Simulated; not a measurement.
Computed results, one entry a study.

```xyz
8
Lattice="8.665 0.000 0.000 -11.028 3.859 0.000 0.000 0.000 27.932" Properties=species:S:1:pos:R:3 subject="The (211) face of bcc K (8-atom slab): surface electronic structure" method="DFT, PBEsol, plane-wave PAW, default files, scalar-relativistic (and 1 further level or step)" program="unnamed code" settings_of_one_run="cutoff 420 eV, 14×14×1 k-mesh, Fermi-Dirac occupations, smearing width 0.05 eV, photon energies (21.2, 60, 1486.7, 2150, 5414.7) eV, gaussian fwhm 0.35 eV, lorentzian fwhm at zero 0.2 eV, lorentzian slope 0.05 eV per eV, sample temperature 20 K, light linear, emission gaussian fwhm 0.3 eV, emission angle 30 deg from the normal, DOS method Gaussian, spectral half width 0.15 eV, supercell matrix ([1, 0, 0], [0, 1, 0], [0, 0, 1]), paw" cost="3 runs, 4.9 min in all on 4 threads of Intel Xeon Platinum 8488C (Sapphire Rapids), shared host (the runs of this entry)" notes="The program’s warnings: xc potential rough in thin density. At 1486.7 eV the valence spectrum has its highest listed peak within 13 eV at 0.4 eV (K 4s), and the deeper K 3p line at 15.6 eV is higher still (without the spin–orbit splitting that a measurement shows)." work_function="2.25 eV" states_held_at_the_top="2.84 eV at (½,0) (42 % on each face)"
K    -0.296    0.483   21.158
K     3.874    0.748   19.310
K    -1.040    1.699   17.059
K    -5.711    2.251   15.032
K    -1.772    2.894   12.899
K    -6.443    3.446   10.873
K    -0.330    0.538    8.622
K     3.840    0.804    6.773
```

[Logs are printed without paths, hosts, clocks, repeated set-up lines and the standing remarks that a program may print on its own settings, such as how far it seeks lower states.]

[Hosts, paths, dates, database ids (printed as entryN), source tags and the programs' standing remarks are cut or masked in the printed files.]

[Maps of the electrostatic potential energy from the program leave out the sawtooth potential of an applied field or a dipole correction, so their vacuum need not be flat; work functions include it.]
